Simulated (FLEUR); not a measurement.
## GdPd3: cost and accuracy of the functional

One start of GdPd3 is run at each set of the functional.

Method: several functionals, all with U = 6.7 eV, J = 0.7 eV on Gd f; all-electron FLAPW, Dirac cores, scalar-relativistic bands, in FLEUR MaX-R8.1.

The database entry behind the starting cell differs from later determinations by our own check (about 0.3 % short), so it need not match the best structure at ambient conditions.

## (1) The starting structure

It takes space group Pm-3m (No. 221, cubic). Conventional cell: a = 4.080 Å, b = 4.080 Å, c = 4.080 Å, α = 90.00°, β = 90.00°, γ = 90.00°. Nearest to Gd lie 12 Pd at 2.88 Å. Nearest to Pd lie 4 Gd at 2.88 Å and 8 Pd at 2.88 Å. Farther neighbours are not listed.

## (2) Set 1 (LDA (VWN)), start ferro +

Each set takes another functional on the same cell and mesh.

The file n_mmp_mat seeds the f occupations with whole cubic orbitals by Hund's first rule, so that the U acts from the first pass. inpgen writes inp.xml from crystal.txt; cutoffs, mixing, functional, smearing and local orbitals are then set in the file. The k list default-1 (kpts.xml, not shown) is a Γ-centred 8×8×8 mesh; where the ranks do not divide the number of points, some are split in two of half the weight.

File inp.xml:

```
<?xml version="1.0" encoding="UTF-8" standalone="no"?>
<fleurInput fleurInputVersion="0.39">
   <comment>
      GdPd3
   </comment>
   <calculationSetup>
      <cutoffs Kmax="3.6" Gmax="10.8" GmaxXC="10.8" numbands="0"/>
      <scfLoop itmax="130" minDistance="0.0001" maxIterBroyd="15" imix="Anderson" alpha="0.05" precondParam="0.0" spinf="2.0" sdNocoIR="T"/>
      <coreElectrons ctail="T" frcor="F" kcrel="0" coretail_lmax="0"/>
      <xcFunctional name="vwn" relativisticCorrections="F"/>
      <magnetism jspins="2"/>
      <soc l_soc="F" theta="0.0" phi="0.0" spav="F"/>
      <expertModes spex="0" secvar="F"/>
      <geometryOptimization l_f="F" forcealpha="1.0" forcemix="BFGS" epsdisp="0.00001" epsforce="0.00001"/>
      <ldaU l_linMix="F" mixParam="0.05" spinf="1.0"/>
   </calculationSetup>
   <cell>
      <bzIntegration valenceElectrons="66.0" mode="hist" fermiSmearingEnergy="0.00183747">
         <kPointListSelection listName="default-1"/>
         <xi:include xmlns:xi="http://www.w3.org/2001/XInclude" href="kpts.xml"> </xi:include>
      </bzIntegration>
      <xi:include xmlns:xi="http://www.w3.org/2001/XInclude" href="sym.xml"> </xi:include>
      <bulkLattice scale="1.0">
         <bravaisMatrix>
            <row-1>    7.7100825883679995     0.0000000000000000     0.0000000000000000</row-1>
            <row-2>    0.0000000000000000     7.7100825883679995     0.0000000000000000</row-2>
            <row-3>    0.0000000000000000     0.0000000000000000     7.7100825883679995</row-3>
         </bravaisMatrix>
      </bulkLattice>
   </cell>
   <atomSpecies>
      <species name="Gadolinium7.000" element="Gd" atomicNumber="64">
         <mtSphere radius="2.66" gridPoints="879" logIncrement="0.015"/>
         <atomicCutoffs lmax="10" lnonsphr="8"/>
         <electronConfig flipSpins="F">
            <coreConfig>(1s1/2) (2s1/2) (2p1/2) (2p3/2) (3s1/2) (3p1/2) (3p3/2) (4s1/2) (3d3/2) (3d5/2) (4p1/2) (4p3/2) (4d3/2) (4d5/2)</coreConfig>
            <valenceConfig>(5s1/2) (5p1/2) (5p3/2) (6s1/2) (4f5/2) (4f7/2) (5d3/2) (5d5/2)</valenceConfig>
            <stateOccupation state="(4f5/2)" spinUp="2.5" spinDown="0.5"/>
            <stateOccupation state="(4f7/2)" spinUp="4.0" spinDown="0.0"/>
            <stateOccupation state="(5d3/2)" spinUp="0.4" spinDown="0.0"/>
            <stateOccupation state="(5d5/2)" spinUp="0.6" spinDown="0.0"/>
         </electronConfig>
         <energyParameters s="6" p="6" d="5" f="4"/>
         <ldaU l="3" U="6.7" J="0.7" l_amf="F"/>
         <lo type="SCLO" l="0" n="5" eDeriv="0"/>
         <lo type="SCLO" l="1" n="5" eDeriv="0"/>
      </species>
      <species name="Palladium (Pd)" element="Pd" atomicNumber="46">
         <mtSphere radius="2.66" gridPoints="879" logIncrement="0.015"/>
         <atomicCutoffs lmax="10" lnonsphr="8"/>
         <electronConfig flipSpins="F">
            <coreConfig>(1s1/2) (2s1/2) (2p1/2) (2p3/2) (3s1/2) (3p1/2) (3p3/2) (4s1/2) (3d3/2) (3d5/2)</coreConfig>
            <valenceConfig>(4p1/2) (4p3/2) (5s1/2) (4d3/2) (4d5/2)</valenceConfig>
            <stateOccupation state="(5s1/2)" spinUp="0.500000" spinDown="0.500000"/>
            <stateOccupation state="(4d3/2)" spinUp="1.800000" spinDown="1.800000"/>
            <stateOccupation state="(4d5/2)" spinUp="2.700000" spinDown="2.700000"/>
         </electronConfig>
         <energyParameters s="5" p="5" d="4" f="4"/>
         <lo type="SCLO" l="1" n="4" eDeriv="0"/>
      </species>
   </atomSpecies>
   <atomGroups>
      <atomGroup species="Gadolinium7.000">
         <relPos label="                   1">.0000000000 .0000000000 .0000000000</relPos>
         <force calculate="T" relaxXYZ="TTT"/>
      </atomGroup>
      <atomGroup species="Palladium (Pd)">
         <relPos label="                   2">.0000000000 1.000/2.000 1.000/2.000</relPos>
         <relPos label="                   3">1.000/2.000 .0000000000 1.000/2.000</relPos>
         <relPos label="                   4">1.000/2.000 1.000/2.000 .0000000000</relPos>
         <force calculate="T" relaxXYZ="TTT"/>
      </atomGroup>
   </atomGroups>
   <output dos="F" band="F" slice="F">
      <bandDOS minEnergy="-.5*Htr" maxEnergy="0.5*Htr" sigma="0.015" storeEVData="T"/>
      <plotting iplot="0" polar="F">
         <plot TwoD="T" vec1="  1.0  0.0  0.0" vec2="  0.0  1.0  0.0" vec3="  0.0  0.0  1.0" zero="  0.0  0.0  0.0" file="plot"/>
      </plotting>
      <moessbauerParams electricFieldGradient="F" isomerShift="F" coreHyperfine="F" valenceHyperfine="F"/>
   </output>
</fleurInput>
```

File crystal.txt:

```
GdPd3
&input film=F cartesian=F /
4.08000000000  0.00000000000  0.00000000000
0.00000000000  4.08000000000  0.00000000000
0.00000000000  0.00000000000  4.08000000000
1.8897261246
1.0 1.0 1.0

4
64 0.00000000000  0.00000000000  0.00000000000 : 7.000
46 0.00000000000  0.50000000000  0.50000000000
46 0.50000000000  0.00000000000  0.50000000000
46 0.50000000000  0.50000000000  0.00000000000

&kpt div1=8 div2=8 div3=8 gamma=T /
```

Launch:

```
OMP_NUM_THREADS=1 inpgen -f crystal.txt > inpgen.log  # inp.xml is then edited as shown
OMP_NUM_THREADS=1 mpirun -n 4 fleur_MPI > fleur.log
```

Log:

```text
Welcome to FLEUR        (www.flapw.de)
      MaX-Release 8.1          (www.max-centre.eu)

 ========== k-point set info ==========
 Selected k-point list: default-1
 k-point list type: mesh
 0 x 0 x 0
 Number of k points: 36

 ------------Calculation Setup---------------------------
 Number of MPI-tasks      :            4
 Number of PE/node        :            4
 Number of OMP-threads    :            1
 k-points in parallel     :            4
 pe's per k-point         :            1
 No of k-point loops      :            9
 Eigenvalue solver        :       lapack
 Number of basis functions:          396
 Approximate size of matrices (H+S) per k-point:         0.002 GB
 --------------------------------------------------------
 Iteration:     1   Distance:      18.13053991 me/bohr^3
 Iteration:     2   Distance:      17.32069390 me/bohr^3
 Iteration:     3   Distance:      13.46827988 me/bohr^3
 Iteration:     4   Distance:       6.00194848 me/bohr^3
 Iteration:     5   Distance:       3.32025271 me/bohr^3
 Iteration:     6   Distance:       1.91665536 me/bohr^3
 Iteration:     7   Distance:       0.49927519 me/bohr^3
 Iteration:     8   Distance:       0.18395124 me/bohr^3
 Iteration:     9   Distance:       0.10913153 me/bohr^3
 Iteration:    10   Distance:       0.04711678 me/bohr^3
 Iteration:    11   Distance:       0.04062004 me/bohr^3
 Iteration:    12   Distance:       0.01537291 me/bohr^3
 Iteration:    13   Distance:       0.01375088 me/bohr^3
 Iteration:    14   Distance:       0.00359182 me/bohr^3
 Iteration:    15   Distance:       0.00060849 me/bohr^3
 Iteration:    16   Distance:       0.00054743 me/bohr^3
 Iteration:    17   Distance:       0.00048931 me/bohr^3
 Iteration:    18   Distance:       0.00017338 me/bohr^3
 Iteration:    19   Distance:       0.00007865 me/bohr^3

 ********************************************************************
 Run finished successfully
 Stop message:
   all done
 ********************************************************************

--- out.xml (last complete iteration) ---
<iteration numberForCurrentRun="   19" overallNumber="   19">
         [... left out ...]
         <bandgap value="0.0001967619" units="eV"/>
         <sumValenceSingleParticleEnergies value="-21.3060384427" units="Htr"/>
         <FermiEnergy value="0.3608331921" units="Htr"/>
         <valenceDensity>
            <mtCharges spin="1">
               <mtCharge atomType="1" total="11.5091042" s="1.0959750" p="2.9518334" d="0.4759445" f="6.9757653"/>
               <mtCharge atomType="2" total="7.6844282" s="0.2505561" p="3.1773139" d="4.2282030" f="0.0204644"/>
            </mtCharges>
            <mtCharges spin="2">
               <mtCharge atomType="1" total="4.4677785" s="1.0854327" p="2.9189412" d="0.3875479" f="0.0663779"/>
               <mtCharge atomType="2" total="7.7123791" s="0.2506834" p="3.1711636" d="4.2638821" f="0.0194610"/>
            </mtCharges>
            <spinDependentCharge spin="1" total="36.5129405" interstitial="1.9505518" mtSpheres="34.5623887"/>
            <spinDependentCharge spin="2" total="29.4870595" interstitial="1.8821438" mtSpheres="27.6049157"/>
            <totalCharge value="66.0000000000"/>
         </valenceDensity>
         [... left out ...]
         <magneticMomentsInMTSpheres units="muBohr">
            <globalMagMoment atomType="1" vec="0.00000   0.00000   7.04133"/>
            <localMagMoment atomType="1" vec="0.00000   0.00000   7.04133"/>
            <globalMagMoment atomType="2" vec="0.00000   0.00000  -0.02795"/>
            <localMagMoment atomType="2" vec="0.00000   0.00000  -0.02795"/>
         </magneticMomentsInMTSpheres>
         [... left out ...]
         <totalEnergy value="   -26400.2101310786" units="Htr">
            <sumOfEigenvalues value="   -15961.6248965261">
               <coreElectrons value="-15940.3188580834"/>
               <valenceElectrons value="-21.3060384427"/>
            </sumOfEigenvalues>
            <densityCoulombPotentialIntegral value="-43168.6634365543"/>
            <densityEffectivePotentialIntegral value="-44045.6356416285"/>
            <chargeDenXCDenIntegral value="-661.2579587348"/>
            <FockExchangeEnergyValence value="0.0000000000"/>
            <FockExchangeEnergyCore value="0.0000000000"/>
         [... left out ...]
            <dftUCorrection value="-0.7664745047"/>
            <tkbTimesEntropy value="0.0004746843"/>
            <freeEnergy value="-26400.2106057629"/>
            <extrapolationTo0K value="-26400.2103684207"/>
         </totalEnergy>
         [... left out ...]
         <ldaUDensityMatrixConvergence>
            <distance spin="1" distance="0.000000"/>
            <distance spin="2" distance="0.000000"/>
         </ldaUDensityMatrixConvergence>
         <densityConvergence units="me/bohr^3">
            <chargeDensity spin="1" distance="0.0000661211"/>
            <chargeDensity spin="2" distance="0.0000392120"/>
            <overallChargeDensity distance="0.0000750552"/>
            <spinDensity distance="0.0000786503"/>
         </densityConvergence>
      </iteration>
```

Run time: 41 s. Hardware: 4 MPI ranks of Arm Neoverse V1, shared host; peak memory 0.24 GiB; 2.7 min of CPU time.

Spin moment in the muffin-tin sphere by atom:

| atom | spin moment in the muffin-tin sphere (μB) |
| --- | --- |
| Gd1 | 7.04 |
| Pd2 | -0.03 |
| Pd3 | -0.03 |
| Pd4 | -0.03 |

Read from the output:

| Item | Value |
| --- | --- |
| free energy | -718386.3278 eV |
| program's band gap on this mesh (in a metal only a level spacing) | 1.97e-4 eV |
| magnetization | 7.026 μB |
| final state | ferromagnetic |

After 19 cycles the largest moment stands at 7.04 μB.

## (3) Set 2 (PBE), start ferro +

inp.xml, as its differences from that of step 2:

```diff
@@ -9,3 +9,3 @@
       <coreElectrons ctail="T" frcor="F" kcrel="0" coretail_lmax="0"/>
-      <xcFunctional name="vwn" relativisticCorrections="F"/>
+      <xcFunctional name="pbe" relativisticCorrections="F"/>
       <magnetism jspins="2"/>
```

crystal.txt is that of step 2.

Log:

```text
[banner, memory and clock lines left out]
Welcome to FLEUR        (www.flapw.de)
      MaX-Release 8.1          (www.max-centre.eu)

 ========== k-point set info ==========
 Selected k-point list: default-1
 k-point list type: mesh
 0 x 0 x 0
 Number of k points: 36

 [... set-up left out ...]
 Iteration:     1   Distance:      18.36465695 me/bohr^3
 Iteration:     2   Distance:      17.53274935 me/bohr^3
 Iteration:     3   Distance:      13.16631545 me/bohr^3
 Iteration:     4   Distance:       4.37786732 me/bohr^3
 Iteration:     5   Distance:       3.07902983 me/bohr^3
 Iteration:     6   Distance:       0.73043599 me/bohr^3
 Iteration:     7   Distance:       0.46858325 me/bohr^3
 Iteration:     8   Distance:       0.17126127 me/bohr^3
[... lines left out ...]
 Iteration:    14   Distance:       0.00536902 me/bohr^3
 Iteration:    15   Distance:       0.00180834 me/bohr^3
 Iteration:    16   Distance:       0.00173669 me/bohr^3
 Iteration:    17   Distance:       0.00088689 me/bohr^3
 Iteration:    18   Distance:       0.00024217 me/bohr^3
 Iteration:    19   Distance:       0.00009985 me/bohr^3

 ********************************************************************
 Run finished successfully
 Stop message:
   all done
 ********************************************************************

--- out.xml (last complete iteration) ---
<iteration numberForCurrentRun="   19" overallNumber="   19">
         [... left out ...]
         <bandgap value="0.0001890902" units="eV"/>
         <sumValenceSingleParticleEnergies value="-20.6677259041" units="Htr"/>
         <FermiEnergy value="0.3725825221" units="Htr"/>
         [... left out ...]
         <magneticMomentsInMTSpheres units="muBohr">
            <globalMagMoment atomType="1" vec="0.00000   0.00000   7.04848"/>
            <globalMagMoment atomType="2" vec="0.00000   0.00000  -0.02947"/>
         </magneticMomentsInMTSpheres>
         [... left out ...]
         <totalEnergy value="   -26421.8144473344" units="Htr">
            <sumOfEigenvalues value="   -15973.5492353181">
               <coreElectrons value="-15952.8815094140"/>
               <valenceElectrons value="-20.6677259041"/>
            </sumOfEigenvalues>
         [... left out ...]
            <freeEnergy value="-26421.8149158652"/>
            <extrapolationTo0K value="-26421.8146815998"/>
         </totalEnergy>
         [... left out ...]
         <ldaUDensityMatrixConvergence>
            <distance spin="1" distance="0.000000"/>
            <distance spin="2" distance="0.000001"/>
         </ldaUDensityMatrixConvergence>
         <densityConvergence units="me/bohr^3">
            <chargeDensity spin="1" distance="0.0000587043"/>
            <chargeDensity spin="2" distance="0.0000568310"/>
            <overallChargeDensity distance="0.0000998483"/>
            <spinDensity distance="0.0000581570"/>
         </densityConvergence>
      </iteration>
```

Wall time 44 s (4 MPI ranks); peak memory 0.26 GiB; 2.9 min of CPU time.

Spin moment in the muffin-tin sphere by atom:

| atom | spin moment in the muffin-tin sphere (μB) |
| --- | --- |
| Gd1 | 7.05 |
| Pd2 | -0.03 |
| Pd3 | -0.03 |
| Pd4 | -0.03 |

Read from the output:

```
free energy                                                       : -718974.2110 eV
program's band gap on this mesh (in a metal only a level spacing) : 1.89e-4 eV
magnetization                                                     : 7.032 μB
final state                                                       : ferromagnetic
```

The largest moment moves by +0.01 μB from set 1, at 1.1 times its CPU time.

## (4) Set 3 (PBEsol), start ferro +

inp.xml, as its differences from that of step 3:

```diff
@@ -9,3 +9,3 @@
       <coreElectrons ctail="T" frcor="F" kcrel="0" coretail_lmax="0"/>
-      <xcFunctional name="pbe" relativisticCorrections="F"/>
+      <xcFunctional name="PBEs" relativisticCorrections="F"/>
       <magnetism jspins="2"/>
```

crystal.txt is that of step 3.

Log:

```text
[banner, memory and clock lines left out]
Welcome to FLEUR        (www.flapw.de)
      MaX-Release 8.1          (www.max-centre.eu)

 ========== k-point set info ==========
 Selected k-point list: default-1
 k-point list type: mesh
 0 x 0 x 0
 Number of k points: 36

 [... set-up left out ...]
 Iteration:     1   Distance:      18.19024319 me/bohr^3
 Iteration:     2   Distance:      17.36969336 me/bohr^3
 Iteration:     3   Distance:      13.48923815 me/bohr^3
 Iteration:     4   Distance:       6.17936506 me/bohr^3
 Iteration:     5   Distance:       3.27113355 me/bohr^3
[...]
[... left out ...]
            <freeEnergy value="-26410.6782548042"/>
            <extrapolationTo0K value="-26410.6780104453"/>
         </totalEnergy>
         [... left out ...]
         <ldaUDensityMatrixConvergence>
            <distance spin="1" distance="0.000000"/>
            <distance spin="2" distance="0.000000"/>
         </ldaUDensityMatrixConvergence>
         <densityConvergence units="me/bohr^3">
            <chargeDensity spin="1" distance="0.0000316304"/>
            <chargeDensity spin="2" distance="0.0000498833"/>
            <overallChargeDensity distance="0.0000699823"/>
            <spinDensity distance="0.0000456083"/>
         </densityConvergence>
      </iteration>
```

Run time: 49 s. Hardware: 4 MPI ranks; peak memory 0.26 GiB.

This step gave:

* free energy: -718671.1670 eV
* program's band gap on this mesh (in a metal only a level spacing): 2.02e-4 eV
* magnetization: 7.027 μB
* final state: ferromagnetic
* largest moment: 7.046 μB

The largest moment is that of set 2, at 1.1 times its CPU time.

## (5) Set 4 (revPBE), start ferro +

inp.xml, as its differences from that of step 4:

```diff
@@ -9,3 +9,3 @@
       <coreElectrons ctail="T" frcor="F" kcrel="0" coretail_lmax="0"/>
-      <xcFunctional name="PBEs" relativisticCorrections="F"/>
+      <xcFunctional name="rpbe" relativisticCorrections="F"/>
       <magnetism jspins="2"/>
```

crystal.txt is that of step 4.

Log:

```text
[banner, memory and clock lines left out]
Welcome to FLEUR        (www.flapw.de)
      MaX-Release 8.1          (www.max-centre.eu)

 ========== k-point set info ==========
 Selected k-point list: default-1
 k-point list type: mesh
 0 x 0 x 0
 Number of k points: 36

 [... set-up left out ...]
 Iteration:     1   Distance:      18.35356848 me/bohr^3
 Iteration:     2   Distance:      17.51595172 me/bohr^3
 Iteration:     3   Distance:      12.97196106 me/bohr^3
 Iteration:     4   Distance:       4.03325621 me/bohr^3
 Iteration:     5   Distance:       2.87579694 me/bohr^3
[...]
[... left out ...]
            <freeEnergy value="-26422.7035979720"/>
            <extrapolationTo0K value="-26422.7033666046"/>
         </totalEnergy>
         [... left out ...]
         <ldaUDensityMatrixConvergence>
            <distance spin="1" distance="0.000000"/>
            <distance spin="2" distance="0.000000"/>
         </ldaUDensityMatrixConvergence>
         <densityConvergence units="me/bohr^3">
            <chargeDensity spin="1" distance="0.0000581885"/>
            <chargeDensity spin="2" distance="0.0000557719"/>
            <overallChargeDensity distance="0.0000876211"/>
            <spinDensity distance="0.0000729066"/>
         </densityConvergence>
      </iteration>
```

It took 42 s on 4 MPI ranks; peak memory 0.26 GiB.

This step gave:

```
free energy                                                       : -718998.3933 eV
program's band gap on this mesh (in a metal only a level spacing) : 1.88e-4 eV
magnetization                                                     : 7.035 μB
final state                                                       : ferromagnetic
largest moment                                                    : 7.048 μB
```

The largest moment is that of set 3, at 0.85 times its CPU time.

[end of part 1 of 2]

[Logs and program files are shortened in this print: banners, set-up blocks, solver, clock and traceback lines can be left out without a mark of their own.]

[Logs are printed without paths, hosts, clocks, repeated set-up lines and the standing remarks that a program may print on its own settings, such as how far it seeks lower states.]

[Hosts, paths, dates, database ids (printed as entryN), source tags and the programs' standing remarks are cut or masked in the printed files.]

[Where a cell is said to come from a database of computed structures, the database is the Materials Project.]
